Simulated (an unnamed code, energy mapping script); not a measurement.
# Spin model of LaCrSb3 from collinear orders

Aim: the exchange couplings of LaCrSb3 from the energies of a few collinear orders, and the ordering temperature that they give.

Calculated with the unnamed code; PBE; plane waves, collinear spin, no spin–orbit coupling.

In doubt: warnings of the run leave room for a lower electronic state (steps 2, 3, 4, 5, 6), so energies may not be the lowest and differences between runs may mislead.

### Step 1. The structure

Symmetry: Pbcm, No. 57, orthorhombic system. The conventional cell has a = 13.383 Å, b = 6.219 Å, c = 6.324 Å, α = 90.00°, β = 90.00°, γ = 90.00°. La has 9 Sb at 3.33 to 3.40 Å and 2 Cr at 3.70 Å nearest. Nearest to Cr lie 6 Sb at 2.74 to 2.79 Å and 2 Cr at 3.16 Å and 2 La at 3.70 Å. Nearest to Sb lie 4 Cr at 2.74 to 2.75 Å and 1 Sb at 3.20 Å and 1 La at 3.37 Å. Nearest to Sb lie 2 Cr at 2.79 Å and 1 Sb at 3.20 Å and 4 La at 3.33 to 3.40 Å. Nearest to Sb lie 4 Sb at 3.11 to 3.16 Å and 4 La at 3.37 Å. Farther neighbours are not listed.

As a file:

```cif
data_structure
_symmetry_space_group_name_H-M 'P 1'
_symmetry_Int_Tables_number 1
_cell_length_a 13.3831
_cell_length_b 6.2189
_cell_length_c 6.3244
_cell_angle_alpha 90.000
_cell_angle_beta 90.000
_cell_angle_gamma 90.000
_cell_volume 526.37
loop_
_atom_site_label
_atom_site_type_symbol
_atom_site_fract_x
_atom_site_fract_y
_atom_site_fract_z
_atom_site_occupancy
La1 La 0.68948 0.50410 0.25000 1
La2 La 0.31052 0.49590 0.75000 1
La3 La 0.68948 0.99590 0.75000 1
La4 La 0.31052 0.00410 0.25000 1
Cr5 Cr 0.09043 0.75000 0.50000 1
Cr6 Cr 0.90957 0.25000 0.00000 1
Cr7 Cr 0.90957 0.25000 0.50000 1
Cr8 Cr 0.09043 0.75000 0.00000 1
Sb9 Sb 0.93673 0.60626 0.25000 1
Sb10 Sb 0.06327 0.39374 0.75000 1
Sb11 Sb 0.93673 0.89374 0.75000 1
Sb12 Sb 0.06327 0.10626 0.25000 1
Sb13 Sb 0.78309 0.99979 0.25000 1
Sb14 Sb 0.21691 0.00021 0.75000 1
Sb15 Sb 0.78309 0.50021 0.75000 1
Sb16 Sb 0.21691 0.49979 0.25000 1
Sb17 Sb 0.49855 0.75000 0.50000 1
Sb18 Sb 0.50145 0.25000 0.00000 1
Sb19 Sb 0.50145 0.25000 0.50000 1
Sb20 Sb 0.49855 0.75000 0.00000 1
```

The cell comes from a database of computed structures, and need not be the one that the compound takes in experiment.

No correction acts on the open shell here, which makes this the cheap baseline.

### Step 2. Parallel start in cell A (20 atoms)

The parallel order is the zero of energy for this cell and mesh.

File input.yaml:

```yaml
crystal:
  lattice:
    - [0.0, 6.2188672, 0.0]
    - [0.0, 0.0, 6.32443647]
    - [13.38310124, 0.0, 0.0]
  atoms:
    - { symbol: La, position: [0.50410254, 0.25, 0.68948235] }
    - { symbol: La, position: [0.49589746, 0.75, 0.31051765] }
    - { symbol: La, position: [0.99589746, 0.75, 0.68948235] }
    - { symbol: La, position: [0.00410254, 0.25, 0.31051765] }
    - { symbol: Cr, position: [0.75, 0.5, 0.09043466], spin: 2.5 }
    - { symbol: Cr, position: [0.25, 0.0, 0.90956534], spin: 2.5 }
    - { symbol: Cr, position: [0.25, 0.5, 0.90956534], spin: 2.5 }
    - { symbol: Cr, position: [0.75, 0.0, 0.09043466], spin: 2.5 }
    - { symbol: Sb, position: [0.60626274, 0.25, 0.93673388] }
    - { symbol: Sb, position: [0.39373726, 0.75, 0.06326612] }
    - { symbol: Sb, position: [0.89373726, 0.75, 0.93673388] }
    - { symbol: Sb, position: [0.10626274, 0.25, 0.06326612] }
    - { symbol: Sb, position: [0.999794865, 0.25, 0.78308877] }
    - { symbol: Sb, position: [0.000205135, 0.75, 0.21691123] }
    - { symbol: Sb, position: [0.500205135, 0.75, 0.78308877] }
    - { symbol: Sb, position: [0.499794865, 0.25, 0.21691123] }
    - { symbol: Sb, position: [0.75, 0.5, 0.49854842] }
    - { symbol: Sb, position: [0.25, 0.0, 0.50145158] }
    - { symbol: Sb, position: [0.25, 0.5, 0.50145158] }
    - { symbol: Sb, position: [0.75, 0.0, 0.49854842] }
magnetization:
  spin_polarized: true
kpoints:
  mp_grid: { grid: [7, 7, 4] }
hamiltonian:
  xc: pbe
scf:
  occupations: { method: fermi_dirac, width: 0.1 }
output:
  eigenvalues: true
```

Started as:

```console
> dft run input.yaml --threads 8 --pin off --max-ram 61440MiB --backend cuda --events-out ev --progress --plain --runs-dir out
```

Numbers of over 12 decimals in the logs are rounded to 6 here.

The program printed:

```text
Engine: dft, aarch64-unknown-linux-gnu
Pseudopotentials: kind: paw
Pseudopotential: La, paw, valence charge 11, recommended cutoff 420 eV (normal), La.paw
Pseudopotential: Cr, paw, valence charge 14, recommended cutoff 420 eV (normal), Cr.paw
Pseudopotential: Sb, paw, valence charge 15, recommended cutoff 420 eV (normal), Sb.paw
Functional definition: PBE
  parameter kappa = 0.804
  parameter beta = 0.066725
  exchange = pbe_x(kappa = kappa, mu = beta*pi^2/3)
  correlation = pbe_c(beta = beta)
[...]
Crystal: 20 atoms, lattice volume = 526.368 Å³
Basis set: ecut = 420 eV, 10289 PW (Γ)
Bands: 174, of which v1, the nominal top of the filled ones, is band 140 counted from 1 (139 counted from 0)
Symmetry: 8 space group operations
Space group: Pbcm (ITA 57), of the structure as read, at distance tolerance 8.1e-5 Å
Magnetic group: BNS 57.377 (UNI 475), of the structure as read, at distance tolerance 8.1e-5 Å
k-points: 48 of 196
Non-local potential: La, projectors of the file, l = 0: 3, l = 1: 2, l = 2: 2, l = 3: 3
Non-local potential: Cr, projectors of the file, l = 0: 3, l = 1: 2, l = 2: 3, l = 3: 1
Non-local potential: Sb, projectors of the file, l = 0: 2, l = 1: 2, l = 2: 2, l = 3: 2
PAW form: soft (Blöchl's): semilocal exchange-correlation on the pseudo side does not see the compensation charge
PAW one-centre angular grid: La, 590 points (default); XC on 64 Gauss nodes
PAW one-centre angular grid: Cr, 590 points (default); XC on 64 Gauss nodes
PAW one-centre angular grid: Sb, 590 points (default); XC on 64 Gauss nodes
Initial density: superposition of atomic densities (chi_scale 0.1, normalization cell, long waves kept (reshape's long-wave potential 0.96 eV rms))
Starting moments: Σ|m| = 10 μB on 4 of 20 sites
Initial wavefunctions: pseudopotential atomic-orbital guess
[...]
Functional: x = pbe(κ = 0.804, μ = 0.219515), c = pbe(β = 0.066725)
SCF iter   1: F=—  HF=-116284.193937 eV  |F-HF|=—  |Δ(HF+E_count)|=         —  Δρ=1.87e-1 (↑1.87e-1 ↓1.12e-1)  dr2=1.79e3  dr2_m=1.23e1  M=4.218 μB ∫|m|=4.270 μB  β_m=0.30  ethr=3.10e-3  ⟨swp⟩=6.7  Hψ=61474  notcnv=0
Mixer restart at iter 1: flushing history
preconditioner: auto → Kerker (q_TF=auto, 2.456 Å⁻¹)  [metal: Δε(μ)=0.001 eV  Ē_g=4.208 eV  σ=0.100 eV  W_gap=0.00  n_scr=146 (ndim 8)  ℏωp=15.9 eV  f_vac=0.000  D(μ)=77.02/eV (n_scr^D=1192)]
spin=Collinear: Kerker preconditioning applied to the charge; magnetization (m = ρ↑ − ρ↓) channel mixes plain (no charge-response kernel on spin).
SCF iter   2: F=—  HF=-116344.504271 eV  |F-HF|=—  |Δ(HF+E_count)|=    6.03e1  Δρ=7.81e-2 (↑7.81e-2 ↓4.24e-2)  dr2=1.07e2  dr2_m=1.18e1  M=12.990 μB ∫|m|=14.147 μB  β_m=0.27  ethr=3.10e-3  ⟨swp⟩=16.8  Hψ=131586  notcnv=1  defer=156
SCF iter   3: F=—  HF=-116340.202858 eV  |F-HF|=—  |Δ(HF+E_count)|=    4.30e0  Δρ=3.80e-2 (↑3.80e-2 ↓2.76e-2)  dr2=7.22e1  dr2_m=2.38e0  M=11.168 μB ∫|m|=12.549 μB  β_m=0.43  ethr=3.10e-3  ⟨swp⟩=5.2  Hψ=39959  notcnv=0  defer=448
SCF iter   4: F=—  HF=-116335.336216 eV  |F-HF|=—  |Δ(HF+E_count)|=    4.87e0  Δρ=9.56e-3 (↑9.56e-3 ↓6.24e-3)  dr2=1.48e1  dr2_m=5.28e-2  M=10.542 μB ∫|m|=12.311 μB  β_m=0.44  ethr=3.10e-3  ⟨swp⟩=15.5  Hψ=108045  notcnv=0  defer=225
SCF iter   5: F=—  HF=-116335.617162 eV  |F-HF|=—  |Δ(HF+E_count)|=   2.81e-1  Δρ=7.21e-3 (↑7.21e-3 ↓5.88e-3)  dr2=3.58e0  dr2_m=1.20e-2  M=10.486 μB ∫|m|=12.858 μB  β_m=0.64  ethr=3.10e-3  ⟨swp⟩=11.4  Hψ=62473  notcnv=0  defer=151
SCF iter   6: F=—  HF=-116335.269282 eV  |F-HF|=—  |Δ(HF+E_count)|=   3.48e-1  Δρ=2.74e-3 (↑2.74e-3 ↓2.50e-3)  dr2=5.23e-1  dr2_m=3.58e-3  M=10.693 μB ∫|m|=13.409 μB  β_m=0.64  ethr=1.28e-3  ⟨swp⟩=8.3  Hψ=37274  notcnv=0  defer=207
[...]
iter 16 met the thresholds in force, and the SCF goes on: an eigenvalue changes by 0.75 meV, over its tolerance of 0.50 meV (output.eigenvalues, Limitations)
SCF iter  16: F=-116335.218841 eV  HF=-116335.218841 eV  |F-HF|=4.52e-8  |Δ(HF+E_count)|=   8.15e-9  Δρ=1.86e-6 (↑1.86e-6 ↓6.96e-7)  dr2=4.69e-8  dr2_m=1.82e-9  M=10.427 μB ∫|m|=13.250 μB  β_m=0.90  ethr=2.10e-11  ⟨swp⟩=11.5  Hψ=93895  notcnv=0
[...]
SCF 1 converged in 17 iterations: F = -116335.218841 eV  dr2 = 3.36e-9
[...]
SCF converged after 17 iterations
[...]
k-point 2 ↑: bands = ["-60.8599", "-60.8598", "-60.8560", "-60.8559", "-32.2733", "-32.2732", "-32.2479", "-32.2467", "-32.2428", "-32.2415", "-32.2391", "-32.2380", "-32.2171", "-32.2154", "-32.1925", "-32.1916", "-21.0964", "-21.0958", "-21.0795", "-21.0794", "-17.1931", "-17.1612", "-17.1560", "-17.1528", "-17.1505", "-17.1497", "-17.1457", "-17.1420", "-17.1365", "-17.1337", "-17.1316", "-17.1294", "-17.1279",  [...]
  k-point 47 ↓: bands = ["-58.0716", "-58.0716", "-58.0707", "-58.0707", "-29.5228", "-29.5228", "-29.5101", "-29.5101", "-29.4870", "-29.4867", "-29.4857", "-29.4853", "-29.4679", "-29.4674", "-29.4656", "-29.4651", "-21.0908", "-21.0906", "-21.0898", "-21.0898", "-17.1862", "-17.1853", "-17.1848", "-17.1839", "-17.1726", "-17.1719", "-17.1703", "-17.1686", "-17.1562", "-17.1554", "-17.1550", "-17.1546", "-17.1213", [...]
```

Elapsed: 12 s, on 1 × NVIDIA GB200 with 8 threads of Arm Neoverse V2, shared host; peak memory 1.5 GiB.

Spin moment in the sphere by atom:

```
atom  spin moment in the sphere (μB)
 La1                           -0.01
 La2                           -0.01
 La3                           -0.01
 La4                           -0.01
 Cr5                            2.71
 Cr6                            2.71
 Cr7                            2.71
 Cr8                            2.71
 Sb9                           -0.11
Sb10                           -0.11
Sb11                           -0.11
Sb12                           -0.11
Sb13                           -0.08
Sb14                           -0.08
Sb15                           -0.08
Sb16                           -0.08
Sb17                            0.00
Sb18                            0.00
Sb19                            0.00
Sb20                            0.00
```

The run ends ferromagnetic.

### Step 3. Compensated ++−− start in cell A (20 atoms)

This order reverses 2 of the 2 neighbours at 3.16 Å, 2 of the 2 neighbours at 3.94 Å and 0 of the 4 neighbours at 5.05 Å, counted for an average magnetic atom.

Changes to input.yaml since step 2:

```diff
@@ -12,4 +12,4 @@
     - { symbol: Cr, position: [0.25, 0.0, 0.90956534], spin: 2.5 }
-    - { symbol: Cr, position: [0.25, 0.5, 0.90956534], spin: 2.5 }
-    - { symbol: Cr, position: [0.75, 0.0, 0.09043466], spin: 2.5 }
+    - { symbol: Cr, position: [0.25, 0.5, 0.90956534], spin: -2.5 }
+    - { symbol: Cr, position: [0.75, 0.0, 0.09043466], spin: -2.5 }
     - { symbol: Sb, position: [0.60626274, 0.25, 0.93673388] }
```

The program printed:

```text
[...]
Crystal: 20 atoms, lattice volume = 526.368 Å³
Basis set: ecut = 420 eV, 10289 PW (Γ)
Bands: 174, of which v1, the nominal top of the filled ones, is band 140 counted from 1 (139 counted from 0)
Symmetry: 4 space group operations
[...]
k-points: 48 of 196 (time reversal used)
[...]
Starting moments: Σ|m| = 10 μB on 4 of 20 sites
Starting magnetic order: antiferromagnet; an inversion exchanges its spin sublattices: spin-degenerate at every k-point
[...]
SCF iter   1: F=—  HF=-116285.476546 eV  |F-HF|=—  |Δ(HF+E_count)|=         —  Δρ=1.50e-1 (↑1.50e-1 ↓1.50e-1)  dr2=1.66e3  dr2_m=1.25e1  M=0.000 μB ∫|m|=2.848 μB  β_m=0.30  ethr=3.10e-3  ⟨swp⟩=6.6  Hψ=61942  notcnv=0
[...]
SCF iter   6: F=—  HF=-116335.151869 eV  |F-HF|=—  |Δ(HF+E_count)|=   3.45e-1  Δρ=2.27e-3 (↑2.27e-3 ↓2.26e-3)  dr2=3.96e-1  dr2_m=6.01e-3  M=-0.000 μB ∫|m|=13.100 μB  β_m=0.65  ethr=1.16e-3  ⟨swp⟩=8.4  Hψ=37102  notcnv=0  defer=406
[...]
SCF 1 converged in 19 iterations: F = -116335.122834 eV  dr2 = 5.51e-10
[...]
SCF converged after 19 iterations
[...]
```

The job ended after 16 s (1 × NVIDIA GB200 with 8 threads; peak memory 1.4 GiB; 88 s of CPU time).

Spin moment in the sphere by atom:

```
atom  spin moment in the sphere (μB)
 La1                            0.00
 La2                            0.00
 La3                            0.00
 La4                            0.00
 Cr5                            2.68
 Cr6                            2.68
 Cr7                           -2.68
 Cr8                           -2.68
 Sb9                            0.00
Sb10                            0.00
Sb11                            0.00
Sb12                            0.00
Sb13                            0.00
Sb14                            0.00
Sb15                            0.00
Sb16                            0.00
Sb17                            0.01
Sb18                            0.01
Sb19                           -0.01
Sb20                           -0.01
```

The run ends antiferromagnetic, 25.72 meV a magnetic atom above the parallel order of its cell (energies taken at zero occupation width, not the printed F).

### Step 4. Order 3: compensated +−−+, cell A of 20 atoms

This order reverses 0 of the 2 neighbours at 3.16 Å, 2 of the 2 neighbours at 3.94 Å and 4 of the 4 neighbours at 5.05 Å, counted for an average magnetic atom.

Changes to input.yaml since step 3:

```diff
@@ -11,5 +11,5 @@
     - { symbol: Cr, position: [0.75, 0.5, 0.09043466], spin: 2.5 }
-    - { symbol: Cr, position: [0.25, 0.0, 0.90956534], spin: 2.5 }
+    - { symbol: Cr, position: [0.25, 0.0, 0.90956534], spin: -2.5 }
     - { symbol: Cr, position: [0.25, 0.5, 0.90956534], spin: -2.5 }
-    - { symbol: Cr, position: [0.75, 0.0, 0.09043466], spin: -2.5 }
+    - { symbol: Cr, position: [0.75, 0.0, 0.09043466], spin: 2.5 }
     - { symbol: Sb, position: [0.60626274, 0.25, 0.93673388] }
```

The program printed:

```text
[...]
Crystal: 20 atoms, lattice volume = 526.368 Å³
Basis set: ecut = 420 eV, 10289 PW (Γ)
Bands: 174, of which v1, the nominal top of the filled ones, is band 140 counted from 1 (139 counted from 0)
Symmetry: 4 space group operations
[...]
k-points: 48 of 196 (time reversal used)
[...]
Starting moments: Σ|m| = 10 μB on 4 of 20 sites
[...]
SCF iter  17: F=-116334.687952 eV  HF=-116334.687952 eV  |F-HF|=6.43e-9  |Δ(HF+E_count)|=   1.05e-8  Δρ=6.43e-7 (↑4.97e-7 ↓6.43e-7)  dr2=9.60e-9  dr2_m=5.99e-10  M=-0.000 μB ∫|m|=12.075 μB  ethr=3.57e-11  ⟨swp⟩=12.0  Hψ=84438  notcnv=0
SCF 1 converged in 17 iterations: F = -116334.687952 eV  dr2 = 9.60e-9
[...]
Starting moments: Σ|m| = 10 μB on 4 of 20 sites; this step starts from the density that it was given
[...]
SCF converged after 17 iterations
[...]
```

Wall time 50 s (1 × NVIDIA GB200 with 8 threads); peak memory 9.8 GiB.

The run ends antiferromagnetic, 147.89 meV a magnetic atom above the parallel order of its cell (energies taken at zero occupation width, not the printed F).

### Step 5. Compensated +−+− start in cell A (20 atoms)

This order reverses 2 of the 2 neighbours at 3.16 Å, 0 of the 2 neighbours at 3.94 Å and 4 of the 4 neighbours at 5.05 Å, counted for an average magnetic atom.

Changes to input.yaml since step 4:

```diff
@@ -12,4 +12,4 @@
     - { symbol: Cr, position: [0.25, 0.0, 0.90956534], spin: -2.5 }
-    - { symbol: Cr, position: [0.25, 0.5, 0.90956534], spin: -2.5 }
-    - { symbol: Cr, position: [0.75, 0.0, 0.09043466], spin: 2.5 }
+    - { symbol: Cr, position: [0.25, 0.5, 0.90956534], spin: 2.5 }
+    - { symbol: Cr, position: [0.75, 0.0, 0.09043466], spin: -2.5 }
     - { symbol: Sb, position: [0.60626274, 0.25, 0.93673388] }
```

The program printed:

```text
[...]
Crystal: 20 atoms, lattice volume = 526.368 Å³
Basis set: ecut = 420 eV, 10289 PW (Γ)
Bands: 174, of which v1, the nominal top of the filled ones, is band 140 counted from 1 (139 counted from 0)
Symmetry: 4 space group operations
[...]
k-points: 75 of 196
[...]
Starting moments: Σ|m| = 10 μB on 4 of 20 sites
[...]
SCF iter  16: F=—  HF=-116335.178468 eV  |F-HF|=—  |Δ(HF+E_count)|=   2.32e-7  Δρ=2.68e-6 (↑2.00e-6 ↓2.68e-6)  dr2=1.91e-7  dr2_m=5.11e-9  M=0.000 μB ∫|m|=12.863 μB  β_m=0.84  ethr=3.58e-10  ⟨swp⟩=2.2  Hψ=32580  notcnv=0  defer=3
[...]
SCF 1 converged in 18 iterations: F = -116335.178468 eV  dr2 = 4.05e-9
[...]
SCF converged after 18 iterations
[...]
```

Elapsed: 16 s, on 1 × NVIDIA GB200 with 8 threads; peak memory 1.6 GiB; 90 s of CPU time.

The run ends antiferromagnetic, 18.87 meV a magnetic atom above the parallel order of its cell (energies taken at zero occupation width, not the printed F).

### Step 6. Run 5 (uncompensated +++−; cell A, 20 atoms)

This order reverses 1 of the 2 neighbours at 3.16 Å, 1 of the 2 neighbours at 3.94 Å and 2 of the 4 neighbours at 5.05 Å, counted for an average magnetic atom.

Changes to input.yaml since step 5:

```diff
@@ -11,3 +11,3 @@
     - { symbol: Cr, position: [0.75, 0.5, 0.09043466], spin: 2.5 }
-    - { symbol: Cr, position: [0.25, 0.0, 0.90956534], spin: -2.5 }
+    - { symbol: Cr, position: [0.25, 0.0, 0.90956534], spin: 2.5 }
     - { symbol: Cr, position: [0.25, 0.5, 0.90956534], spin: 2.5 }
```

The program printed:

```text
[...]
Crystal: 20 atoms, lattice volume = 526.368 Å³
Basis set: ecut = 420 eV, 10289 PW (Γ)
Bands: 174, of which v1, the nominal top of the filled ones, is band 140 counted from 1 (139 counted from 0)
Symmetry: 2 space group operations
[...]
k-points: 75 of 196 (time reversal used)
[...]
Starting moments: Σ|m| = 10 μB on 4 of 20 sites
[...]
SCF iter  24: F=-116335.058167 eV  HF=-116335.058167 eV  |F-HF|=4.18e-9  |Δ(HF+E_count)|=  8.15e-10  Δρ=3.13e-7 (↑3.13e-7 ↓2.86e-7)  dr2=4.37e-9  dr2_m=4.61e-11  M=5.300 μB ∫|m|=12.896 μB  ethr=5.42e-12  ⟨swp⟩=1.0  Hψ=58999  notcnv=0
SCF 1 converged in 24 iterations: F = -116335.058167 eV  dr2 = 4.37e-9
[...]
SCF converged after 24 iterations
[...]
```

The job ended after 30 s (1 × NVIDIA GB200 with 8 threads; peak memory 1.5 GiB; 2.9 min of CPU time).

The run ends ferrimagnetic, 44.64 meV a magnetic atom above the parallel order of its cell (energies taken at zero occupation width, not the printed F).

(Part 1 of 2 ends here.)

[Logs and program files are shortened in this print: banners, set-up blocks, solver, clock and traceback lines can be left out without a mark of their own.]

[Logs are printed without paths, hosts, clocks, repeated set-up lines and the standing remarks that a program may print on its own settings, such as how far it seeks lower states.]

[Hosts, paths, dates, database ids (printed as entryN), source tags and the programs' standing remarks are cut or masked in the printed files.]

[Where a cell is said to come from a database of computed structures, the database is the Materials Project.]
